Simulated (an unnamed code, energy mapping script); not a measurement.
# EuS in the rock-salt structure: exchange couplings from total energies

Aim: the exchange couplings of EuS in the rock-salt structure from the energies of a few collinear orders, and the ordering temperature that they give.

Program: the unnamed code. Level of theory: PBE with U = 6 eV on Eu f, ortho-atomic projectors; plane waves, U on orthogonalised atomic orbitals unless named otherwise, collinear spin, no spin–orbit coupling. Results are calculated unless marked as measured.

**What experiment says.**

For EuS, rock salt (NaCl type) (spark plasma sintered compact, 1200 C), “The Influence of Yb Doping and Sintering Conditions on the Magnetocaloric and Mechanical Properties of EuS” (2022, pmc:9457925) gives, by powder X-ray diffraction: lattice constant a (cubic lattice constant, sintered at 1200 C (unit not printed …) 5.9691 Å [Sintered polycrystal; unit not printed; table column headed sulfurization condition …].

For EuS, rocksalt (bulk EuS, quoted from earlier work), “Interlayer coupling in EuS/SrS, EuS/PbSe and EuS/PbTe magnetic semiconductor superlatices” (2008, arxiv:0809.2529) quotes earlier work: ordering temperature (Curie temperature, unpressurised) 16.6 K [Literature value quoted from a cited high-pressure neutron diffraction study.].

### 1. Starting point

The structure is cubic, space group Fm-3m (No. 225). The conventional cell has a = 5.998 Å, b = 5.998 Å, c = 5.998 Å, α = 90.00°, β = 90.00°, γ = 90.00°. Eu has 6 S at 3.00 Å nearest. S has 6 Eu at 3.00 Å nearest. rocksalt prototype, lattice guessed from radii. Farther neighbours and most contacts between anions are not listed.

This cell was built for the study (rocksalt prototype, lattice guessed from radii), not taken from an experiment; the compound need not form in this structure.

The cell was relaxed beforehand in the unnamed code under PBE with U = 6 eV on Eu f, ortho-atomic projectors, from parallel moments.

A Hubbard U penalises fractional filling of the shell. It raises the cost of virtual hops to the neighbours, so couplings that rest on such hops usually weaken.

### 2. Probe run

One run in the crystal's own cell, under PBE with U = 5.4 eV on Eu f, ortho-atomic projectors, shows which elements keep a moment. Transition or f elements with 0.3 μB or more enter the spin model; moments induced on other atoms do not.

input.yaml reads:

```yaml
crystal:
  lattice:
    - [0.0, 2.998857262, 2.998857262]
    - [2.998857262, 0.0, 2.998857262]
    - [2.998857262, 2.998857262, 0.0]
  atoms:
    - { symbol: Eu, position: [0.0, 0.0, 0.0], spin: 7.0 }
    - { symbol: S, position: [0.5, 0.5, 0.5] }
magnetization:
  spin_polarized: true
kpoints:
  mp_grid: { grid: [7, 7, 7] }
hamiltonian:
  xc: pbe
  hubbard:
    sites: [{ species: Eu, l: f, u_eff: 5.4 }]
    projectors: ortho-atomic
scf:
  occupations: { method: fermi_dirac, width: 0.05 }
output:
  eigenvalues: true
```

Run with:

```sh
dft run input.yaml --threads 4 --pin off --max-ram 8192MiB --backend cpu --events-out ev --progress --plain --runs-dir out
```

Numbers of over 12 decimals in the logs are rounded to 6 here.

The program printed:

```text
Engine: dft, aarch64-unknown-linux-gnu
Pseudopotentials: kind: paw
Pseudopotential: Eu, paw, valence charge 17, recommended cutoff 420 eV (normal), Eu.paw
Pseudopotential: S, paw, valence charge 6, recommended cutoff 420 eV (normal), S.paw
Functional definition: PBE
  parameter kappa = 0.804
  parameter beta = 0.066725
  exchange = pbe_x(kappa = kappa, mu = beta*pi^2/3)
  correlation = pbe_c(beta = beta)
Crystal: 2 atoms, lattice volume = 53.938 Å³
Basis set: ecut = 420 eV, 1067 PW (Γ)
Bands: 22, of which v1, the nominal top of the filled ones, is band 12 counted from 1 (11 counted from 0)
Symmetry: 48 space group operations
Space group: Fm-3m (ITA 225), of the structure as read, at distance tolerance 3.8e-5 Å
Magnetic group: BNS 225.116 (UNI 1618), of the structure as read, at distance tolerance 3.8e-5 Å
k-points: 20 of 343
Non-local potential: Eu, projectors of the file, l = 0: 3, l = 1: 2, l = 2: 2, l = 3: 3
Non-local potential: S, projectors of the file, l = 0: 2, l = 1: 2, l = 2: 2
PAW form: soft (Blöchl's): semilocal exchange-correlation on the pseudo side does not see the compensation charge
PAW one-centre angular grid: Eu, 590 points (default); XC on 64 Gauss nodes
PAW one-centre angular grid: S, 110 points (default); XC on 64 Gauss nodes
Initial density: superposition of atomic densities (chi_scale 0.1, normalization cell)
Initial wavefunctions: pseudopotential atomic-orbital guess
Functional: x = pbe(κ = 0.804, μ = 0.219515), c = pbe(β = 0.066725)
SCF iter   1: F=—  HF=-9671.201759 eV  |F-HF|=—  |Δ(HF+E_count)|=         —  Δρ=5.45e-2 (↑5.45e-2 ↓3.33e-2)  dr2=2.06e0  dr2_m=5.14e-1  M=6.974 μB ∫|m|=7.049 μB  β_m=0.30  ethr=3.10e-3  ⟨swp⟩=6.0  Hψ=4452  notcnv=0  defer=6
preconditioner: auto → none  [insulator: Δε(μ)=0.172 eV  Ē_g=14.386 eV  σ=0.050 eV  W_gap=0.51  n_scr=14 (ndim 8)  ℏωp=23.2 eV  f_vac=0.000  D(μ)=0.30/eV (n_scr^D=0)  ε∞_Penn≈3.6]
SCF iter   2: F=—  HF=-9671.287839 eV  |F-HF|=—  |Δ(HF+E_count)|=   8.61e-2  Δρ=2.74e-2 (↑2.74e-2 ↓1.95e-2)  dr2=3.07e-1  dr2_m=1.99e-1  M=6.983 μB ∫|m|=7.075 μB  β_m=0.39  ethr=3.10e-3  ⟨swp⟩=3.1  Hψ=2299  notcnv=0
SCF iter   3: F=—  HF=-9672.080301 eV  |F-HF|=—  |Δ(HF+E_count)|=   7.92e-1  Δρ=1.45e-2 (↑1.45e-2 ↓8.46e-3)  dr2=5.76e-2  dr2_m=5.03e-2  M=7.000 μB ∫|m|=7.120 μB  β_m=0.59  ethr=1.33e-3  ⟨swp⟩=2.8  Hψ=1794  notcnv=0
SCF iter   4: F=—  HF=-9672.554311 eV  |F-HF|=—  |Δ(HF+E_count)|=   4.74e-1  Δρ=5.37e-3 (↑5.37e-3 ↓2.48e-3)  dr2=1.59e-2  dr2_m=4.85e-3  M=7.000 μB ∫|m|=7.144 μB  β_m=0.67  ethr=2.50e-4  ⟨swp⟩=3.3  Hψ=2058  notcnv=0
[...]
preconditioner: auto → none  [insulator: Δε(μ)=0.677 eV  Ē_g=13.994 eV  σ=0.050 eV  W_gap=1.00  n_scr=14 (ndim 8)  ℏωp=23.2 eV  f_vac=0.000  D(μ)=0.00/eV (n_scr^D=0)  ε∞_Penn≈3.7]
SCF iter   2: F=—  HF=-9672.583648 eV  |F-HF|=—  |Δ(HF+E_count)|=   1.67e-4  Δρ=7.81e-4 (↑7.81e-4 ↓1.75e-4)  dr2=4.41e-4  dr2_m=5.34e-5  M=7.000 μB ∫|m|=7.133 μB  β_m=0.30  ethr=5.16e-7  ⟨swp⟩=2.0  Hψ=1630  notcnv=0
SCF iter   3: F=—  HF=-9672.583467 eV  |F-HF|=—  |Δ(HF+E_count)|=   1.81e-4  Δρ=3.20e-5 (↑3.20e-5 ↓2.08e-5)  dr2=9.88e-7  dr2_m=1.49e-7  M=7.000 μB ∫|m|=7.132 μB  β_m=0.30  ethr=5.16e-7  ⟨swp⟩=2.0  Hψ=1618  notcnv=0
SCF iter   4: F=—  HF=-9672.583467 eV  |F-HF|=—  |Δ(HF+E_count)|=   1.47e-7  Δρ=1.82e-5 (↑1.82e-5 ↓1.42e-5)  dr2=1.08e-7  dr2_m=7.33e-8  M=7.000 μB ∫|m|=7.132 μB  β_m=0.41  ethr=4.35e-10  ⟨swp⟩=5.4  Hψ=3485  notcnv=0
SCF iter   5: F=-9672.583467 eV  HF=-9672.583467 eV  |F-HF|=1.72e-8  |Δ(HF+E_count)|=   3.61e-8  Δρ=1.03e-5 (↑1.03e-5 ↓6.71e-6)  dr2=1.21e-8  dr2_m=2.52e-8  M=7.000 μB ∫|m|=7.132 μB  ethr=4.35e-10  ⟨swp⟩=2.6  Hψ=1685  notcnv=0
SCF 1 converged in 5 iterations: F = -9672.583467 eV  dr2 = 1.21e-8
[...]
SCF converged after 12 iterations (7 of them in the search for the orbital order of the open f shells)
Magnetization: 7.0000 μB (15.0000 up, 8.0000 down)
Absolute magnetization: 7.1324 μB (∫|ρ↑−ρ↓|, with the PAW one-centre terms)
Spin contamination: 0.0090 ħ² per cell (⟨S²⟩ above its minimum at these occupations)
Per-site moments (μB) at R_I (Å): [(6.876640, 1.237028620575), (-0.062933, 1.237028620575)]
Free energy (F): -9672.583467 eV
Harris-Foulkes:  -9672.583467 eV  (|F-HF|=1.72e-8)
Internal energy: -9672.583454 eV  (E = F + TS)
E sigma→0 (E₀):  -9672.583461 eV
Entropy (-TS):   -0.000013 eV (-0.007 meV/atom)
Fermi energy:    9.212399 eV
--- Per-component energies (eV) ---
  E_band       = -20.946206
  E_kinetic    = 457.080286
  E_local      = -2187.987426  (includes V_loc(G=0)·N_el)
  E_nonlocal   = 509.894344
  E_hartree    = 870.904110
  E_xc         = -274.451279
  E_vxc        = -290.480846  (∫ρ·V_xc dr)
  E_hubbard    = 0.155091  (on-site DFT+U / exact-exchange correction)
  E_vhub       = -18.496660  (the Hubbard potential's part of the band-sum identity)
  E_paw        = -6992.583350  (= ΣΔE_a)
  E_vpaw       = -232.767547  (= ΣTr[D̂ρ^β])
  E_aug_tail   = 0.000001  (compensation charges beyond the density's cutoff)
  E_ewald      = -2055.595232
  E_smearing   = -0.000013  (= −TS)
  E_closure    = 0.000000  (closes the sum)
  Σ components = -9672.583467   (vs F -9672.583467, Δ=0.00e0)
--- Band table (eV; the first three rows and the last of 40) ---
  k-point 0 ↑: bands = [... 8 lower, 7.9256, 8.1051, 8.1051, 8.1051, 8.8941, 8.8941, 8.8941, 10.9614, ... 6 higher]
  k-point 1 ↑: bands = [... 8 lower, 7.9377, 8.0761, 8.0761, 8.1061, 8.5061, 8.6101, 8.6101, 11.3725, ... 6 higher]
  k-point 2 ↑: bands = [... 8 lower, 7.9613, 8.0191, 8.0191, 8.1081, 8.2001, 8.2459, 8.2459, 11.8156, ... 6 higher]
  k-point 19 ↓: bands = [... 8 lower, 12.0908, 13.1463, 14.6755, 15.1843, 15.8730, 17.3920, 17.7008, 17.8351, ... 6 higher]
Occupation matrices written to <dir>
```

Elapsed: 2.6 s, on 4 threads of Arm Neoverse V1, shared host; peak memory 0.36 GiB.

Spin moment in the sphere by atom:

| atom | spin moment in the sphere (μB) |
| --- | --- |
| Eu1 | 6.88 |
| S2 | -0.06 |

The run ends ferromagnetic; Eu carries the moments.

### 3. One set of occupation matrices for all orders

A corrected shell can settle in several orbital fillings. One parallel run, with an occupation width a fifth wider than the orders use, therefore is to supply the occupation matrices. All orders start from them.

input.yaml, the sections that differ from step 2:

```yaml
hamiltonian:
  xc: pbe
  hubbard:
    sites: [{ species: Eu, l: f, u_eff: 6.0 }]
    projectors: ortho-atomic
scf:
  occupations: { method: fermi_dirac, width: 0.06 }
# crystal, magnetization, kpoints, output: as in step 2
```

The program printed:

```text
[...]
Crystal: 2 atoms, lattice volume = 53.938 Å³
Basis set: ecut = 420 eV, 1067 PW (Γ)
Bands: 22, of which v1, the nominal top of the filled ones, is band 12 counted from 1 (11 counted from 0)
Symmetry: 48 space group operations
[...]
k-points: 20 of 343
[...]
SCF iter   1: F=—  HF=-9671.105201 eV  |F-HF|=—  |Δ(HF+E_count)|=         —  Δρ=5.72e-2 (↑5.72e-2 ↓3.33e-2)  dr2=2.21e0  dr2_m=5.42e-1  M=6.989 μB ∫|m|=7.065 μB  β_m=0.30  ethr=3.10e-3  ⟨swp⟩=6.0  Hψ=4500  notcnv=0  defer=6
[...]
SCF iter   4: F=-9672.566947 eV  HF=-9672.566947 eV  |F-HF|=3.84e-8  |Δ(HF+E_count)|=   9.98e-9  Δρ=1.00e-5 (↑1.00e-5 ↓7.74e-6)  dr2=1.71e-8  dr2_m=3.25e-8  M=7.000 μB ∫|m|=7.133 μB  ethr=4.35e-10  ⟨swp⟩=4.9  Hψ=3159  notcnv=0
SCF 1 converged in 4 iterations: F = -9672.566947 eV  dr2 = 1.71e-8
[...]
SCF converged after 11 iterations (7 of them in the search for the orbital order of the open f shells)
Magnetization: 7.0000 μB (15.0000 up, 8.0000 down)
Absolute magnetization: 7.1325 μB (∫|ρ↑−ρ↓|, with the PAW one-centre terms)
[...]
Per-site moments (μB) at R_I (Å): [(6.881135, 1.237028620575), (-0.063099, 1.237028620575)]
Free energy (F): -9672.566947 eV
[...]
Internal energy: -9672.566932 eV  (E = F + TS)
E sigma→0 (E₀):  -9672.566940 eV
Entropy (-TS):   -0.000015 eV (-0.008 meV/atom)
Fermi energy:    9.145250 eV
[...]
--- Band table (eV; the first three rows and the last of 40) ---
  k-point 0 ↑: bands = [... 8 lower, 7.6715, 7.8519, 7.8519, 7.8519, 8.7565, 8.7565, 8.7565, 10.9677, ... 6 higher]
  k-point 1 ↑: bands = [... 8 lower, 7.6848, 7.8236, 7.8236, 7.8530, 8.3211, 8.4474, 8.4474, 11.3779, ... 6 higher]
  k-point 2 ↑: bands = [... 8 lower, 7.7106, 7.7671, 7.7671, 7.8550, 7.9655, 8.0287, 8.0287, 11.8189, ... 6 higher]
  k-point 19 ↓: bands = [... 8 lower, 12.0969, 13.1559, 14.6838, 15.1951, 15.8884, 17.4225, 17.9279, 18.1241, ... 6 higher]
Occupation matrices written to <dir>
```

The job ended after 2.4 s (4 threads; peak memory 0.36 GiB).

This step gave:

```yaml
final_state: ferromagnetic
electrons_in_the_corrected_shells: 6.969 e
largest_moment: 6.881 μB
```

### 4. Parallel start in cell A (4 atoms)

Each cell gets its own parallel run on the same mesh, so that most of the mesh error cancels in the differences.

input.yaml reads:

```yaml
crystal:
  lattice:
    - [0.0, -2.998857262, -2.998857262]
    - [0.0, 2.998857262, -2.998857262]
    - [5.997714524, 0.0, 0.0]
  atoms:
    - { symbol: Eu, position: [0.5, 0.5, 0.5], spin: 7.0 }
    - { symbol: Eu, position: [0.0, 0.0, 0.0], spin: 7.0 }
    - { symbol: S, position: [0.5, 0.5, 0.0] }
    - { symbol: S, position: [0.0, 0.0, 0.5] }
magnetization:
  spin_polarized: true
kpoints:
  mp_grid: { grid: [6, 6, 5] }
hamiltonian:
  xc: pbe
  hubbard:
    sites:
      - { species: Eu, l: f, u_eff: 6.0 }
      - { site: 0, l: f, u_eff: 6.0, starting_ns: [{ spin: up, occupation_matrix: eu1_major }, { spin: down, occupation_matrix: eu1_minor }] }
      - { site: 1, l: f, u_eff: 6.0, starting_ns: [{ spin: up, occupation_matrix: eu1_major }, { spin: down, occupation_matrix: eu1_minor }] }
    projectors: ortho-atomic
    occupation_matrices:
      eu1_major:
        matrix:
          - [0.992, 0.0, 0.0, 0.0, 0.0, 0.0, 0.0]
          - [0.0, 0.994, 0.0, 0.0, 0.0, 0.001, 0.0]
          - [0.0, 0.0, 0.994, 0.0, 0.0, 0.0, -0.001]
          - [0.0, 0.0, 0.0, 0.995, 0.0, 0.0, 0.0]
          - [0.0, 0.0, 0.0, 0.0, 0.995, 0.0, 0.0]
          - [0.0, 0.001, 0.0, 0.0, 0.0, 0.993, 0.0]
          - [0.0, 0.0, -0.001, 0.0, 0.0, 0.0, 0.993]
      eu1_minor:
        matrix:
          - [0.003, 0.0, 0.0, 0.0, 0.0, 0.0, 0.0]
          - [0.0, 0.002, 0.0, 0.0, 0.0, -0.001, 0.0]
          - [0.0, 0.0, 0.002, 0.0, 0.0, 0.0, 0.001]
          - [0.0, 0.0, 0.0, 0.001, 0.0, 0.0, 0.0]
          - [0.0, 0.0, 0.0, 0.0, 0.001, 0.0, 0.0]
          - [0.0, -0.001, 0.0, 0.0, 0.0, 0.002, 0.0]
          - [0.0, 0.0, 0.001, 0.0, 0.0, 0.0, 0.002]
scf:
  occupations: { method: fermi_dirac, width: 0.05 }
output:
  eigenvalues: true
  write_density: true
  write_potential: true
  elf: true
  volumetric_format: npy
```

The program printed:

```text
Warning: crystal.symmetry: narrowed to the stabiliser of the occupation matrices — unitary ops 32 → 16; lowered by the specified shells (site 0, l: f), (site 1, l: f); largest admitted image defect 4.4e-16, smallest excluded 4.8e-4 — at a rounding scale rather than a splitting's, so precision (not physics) most likely lowered the group: (i) a fixed point transcribed at too few decimals — re-emit the block at full precision (to 7 decimals or more, rounded to nearest) from a symmetrised source (a converged report's `n_mat` / `n_mat_spinor`) (of a frozen-density pass: in the run whose state it reads); [rest of the remark cut]
[...]
Crystal: 4 atoms, lattice volume = 107.877 Å³
Basis set: ecut = 420 eV, 2101 PW (Γ)
Bands: 36, of which v1, the nominal top of the filled ones, is band 23 counted from 1 (22 counted from 0)
Symmetry: 16 space group operations
k-points: 39 of 180
[...]
Starting moments: Σ|m| = 14 μB on 2 of 4 sites
[...]
SCF iter   1: F=—  HF=-19341.604357 eV  |F-HF|=—  |Δ(HF+E_count)|=         —  Δρ=2.82e-1 (↑2.82e-1 ↓2.11e-1)  dr2=6.22e0  dr2_m=5.99e1  M=14.000 μB ∫|m|=14.545 μB  β_m=1.00  ethr=3.10e-3  ⟨swp⟩=6.0  Hψ=10952  notcnv=0
[...]
spin=Collinear: Resta preconditioning applied to the charge; magnetization (m = ρ↑ − ρ↓) channel mixes plain (no charge-response kernel on spin).
SCF iter   2: F=—  HF=-19328.212867 eV  |F-HF|=—  |Δ(HF+E_count)|=    1.34e1  Δρ=5.01e-2 (↑5.01e-2 ↓2.21e-2)  dr2=1.66e0  dr2_m=1.11e0  M=14.000 μB ∫|m|=14.358 μB  β_m=1.00  ethr=3.10e-3  ⟨swp⟩=4.2  Hψ=7839  notcnv=0  defer=231
[...]
SCF iter   5: F=—  HF=-19342.254608 eV  |F-HF|=—  |Δ(HF+E_count)|=    4.25e0  Δρ=5.81e-3 (↑1.61e-3 ↓5.81e-3)  dr2=1.54e-2  dr2_m=1.30e-2  M=14.000 μB ∫|m|=14.276 μB  β_m=0.30  ethr=7.51e-5  ⟨swp⟩=3.5  Hψ=6179  notcnv=0  defer=237
[...]
spin-set hold released at iteration 5 (site moments contracting): the magnetisation degrees of freedom join the quasi-Newton model from the next iteration; the mixer history was flushed
SCF iter   6: F=—  HF=-19343.623950 eV  |F-HF|=—  |Δ(HF+E_count)|=    1.37e0  Δρ=5.87e-3 (↑3.56e-3 ↓5.87e-3)  dr2=3.92e-3  dr2_m=2.16e-2  M=14.000 μB ∫|m|=14.268 μB  β_m=0.60  ethr=3.34e-5  ⟨swp⟩=4.6  Hψ=6214  notcnv=0  defer=239
[...]
SCF iter  12: F=-19345.133776 eV  HF=-19345.133776 eV  |F-HF|=2.09e-8  |Δ(HF+E_count)|=   1.77e-7  Δρ=1.84e-6 (↑1.84e-6 ↓1.59e-6)  dr2=1.31e-8  dr2_m=4.85e-10  M=14.000 μB ∫|m|=14.265 μB  ethr=2.14e-10  ⟨swp⟩=1.2  Hψ=7668  notcnv=0
SCF 1 converged in 12 iterations: F = -19345.133776 eV  dr2 = 1.31e-8
[...]
SCF converged after 12 iterations
an eigenvalue changed by more than its tolerance at an iteration that met the thresholds in force, so the SCF went on 1 time: the last check found none over its tolerance
Magnetization: 14.0000 μB (30.0000 up, 16.0000 down)
Absolute magnetization: 14.2646 μB (∫|ρ↑−ρ↓|, with the PAW one-centre terms)
[...]
Per-site moments (μB) at R_I (Å): [(6.881119, 1.237028620575), (6.881119, 1.237028620575), (-0.063031, 1.237028620575), (-0.063031, 1.237028620575)]
Free energy (F): -19345.133776 eV
[...]
Internal energy: -19345.133765 eV  (E = F + TS)
E sigma→0 (E₀):  -19345.133770 eV
Entropy (-TS):   -0.000010 eV (-0.003 meV/atom)
Fermi energy:    9.127160 eV
[...]
--- Specified on-site occupations, and those of the state reported ---
  electrons in the specified blocks: 13.9380 specified, 13.9377 found
  site 1 (l=f) ↓: largest change of an orbital's occupation 0.0010; electrons 0.0130 specified, 0.0110 found; spectral distance 0.0011
[...]
site 1 (l=f) ↑: largest change of an orbital's occupation 0.0006; electrons 6.9560 specified, 6.9579 found; spectral distance 0.0008
[...]
--- Band table (eV; the first three rows and the last of 78) ---
  k-point 0 ↑: bands = [... 19 lower, 7.7955, 7.7955, 7.8213, 7.8519, 7.8519, 7.8521, 8.3634, 8.3634, ... 9 higher]
  k-point 1 ↑: bands = [... 19 lower, 7.7901, 7.7905, 7.7990, 7.8381, 7.8381, 7.8410, 8.3354, 8.3604, ... 9 higher]
  k-point 2 ↑: bands = [... 19 lower, 7.7869, 7.7869, 7.8064, 7.8064, 7.8127, 7.8434, 7.9868, 8.3759, ... 9 higher]
  k-point 38 ↓: bands = [... 19 lower, 13.3594, 14.4194, 14.4194, 15.1354, 15.1354, 16.2375, 16.2375, 17.1165, ... 9 higher]
Occupation matrices written to <dir>
```

It took 11 s on 4 threads; peak memory 0.6 GiB.

Spin moment in the sphere by atom:

| atom | spin moment in the sphere (μB) |
| --- | --- |
| Eu1 | 6.88 |
| Eu2 | 6.88 |
| S3 | -0.06 |
| S4 | -0.06 |

The run ends ferromagnetic.

Spin density in the ac plane of the conventional cell at fractional y = 0.000, with atoms of Eu and S within 0.2 Å of it.

Values in e/Å³, 9 rows by 16 columns, each cell a mean:
```
 6  2  0  0  0  0  0  0  0  0  0  0  0  0  1  4
 0  0  0  0  0  0  0  0  0  0  0  0  0  0  0  0
 0  0  0  0  0  0  0  0  0  0  0  0  0  0  0  0
 0  0  0  0  0  0  0  2  3  1  0  0  0  0  0  0
 0  0  0  0  0  0  1  9 12  4  0  0  0  0  0  0
 0  0  0  0  0  0  0  1  1  0  0  0  0  0  0  0
 0  0  0  0  0  0  0  0  0  0  0  0  0  0  0  0
 0  0  0  0  0  0  0  0  0  0  0  0  0  0  0  0
10  3  0  0  0  0  0  0  0  0  0  0  0  0  1  7
```
Columns run along a (6.0 Å), rows up along c (6.0 Å), edges of the conventional cell, whose origin can differ from the input's. Atoms in or near the plane, at fractional coordinates: Eu at (0.50, 0.50), Eu at (0.00, 0.00), S at (0.00, 0.50), S at (0.50, 0.00).

ELF in the ac plane of the conventional cell at fractional y = 0.000, with atoms of Eu and S within 0.2 Å of it. It is the smooth field of the valence electrons, not physical close to the nuclei.

Ten even steps from '_' (0.05) to '@' (0.85), each cell a mean:
```
--##%%--::%%@@##::==@@@@==..**%%++
%%%%**....##@@@@%%@@@@@@==__--##%%
**++::__..++%%@@@@@@@@##::__..--**
....______::--==++====--..______..
====--..______......______..::====
@@@@%%++..__::++**++--____--##%%@@
%%@@@@##....**%%%%%%##--__==@@@@@@
::##@@##::--%%##--++%%++..++@@@@==
__**@@##::--%%**__--%%**..++@@%%::
**%%@@##::::##%%**##%%++..==@@@@##
@@@@@@**..__==##%%%%**::__--%%@@@@
%%##**--______::----..____::++####
::::..______....::::....____....::
--::______--**########++..____..--
%%##==__..**@@@@@@@@@@%%--__::**%%
##%%##::::##@@%%**##@@@@==..++%%##
..**%%--::%%@@++__::%%@@==..**%%--
```
Columns run along a (6.0 Å), rows up along c (6.0 Å), edges of the conventional cell, whose origin can differ from the input's. Atoms in or near the plane, at fractional coordinates: Eu at (0.50, 0.50), Eu at (0.00, 0.00), S at (0.00, 0.50), S at (0.50, 0.00).

[end of part 1 of 3]

[Logs and program files are shortened in this print: banners, set-up blocks, solver, clock and traceback lines can be left out without a mark of their own.]

[Logs are printed without paths, hosts, clocks, repeated set-up lines and the standing remarks that a program may print on its own settings, such as how far it seeks lower states.]

[Hosts, paths, dates, database ids (printed as entryN), source tags and the programs' standing remarks are cut or masked in the printed files.]

[Where a cell is said to come from a database of computed structures, the database is the Materials Project.]
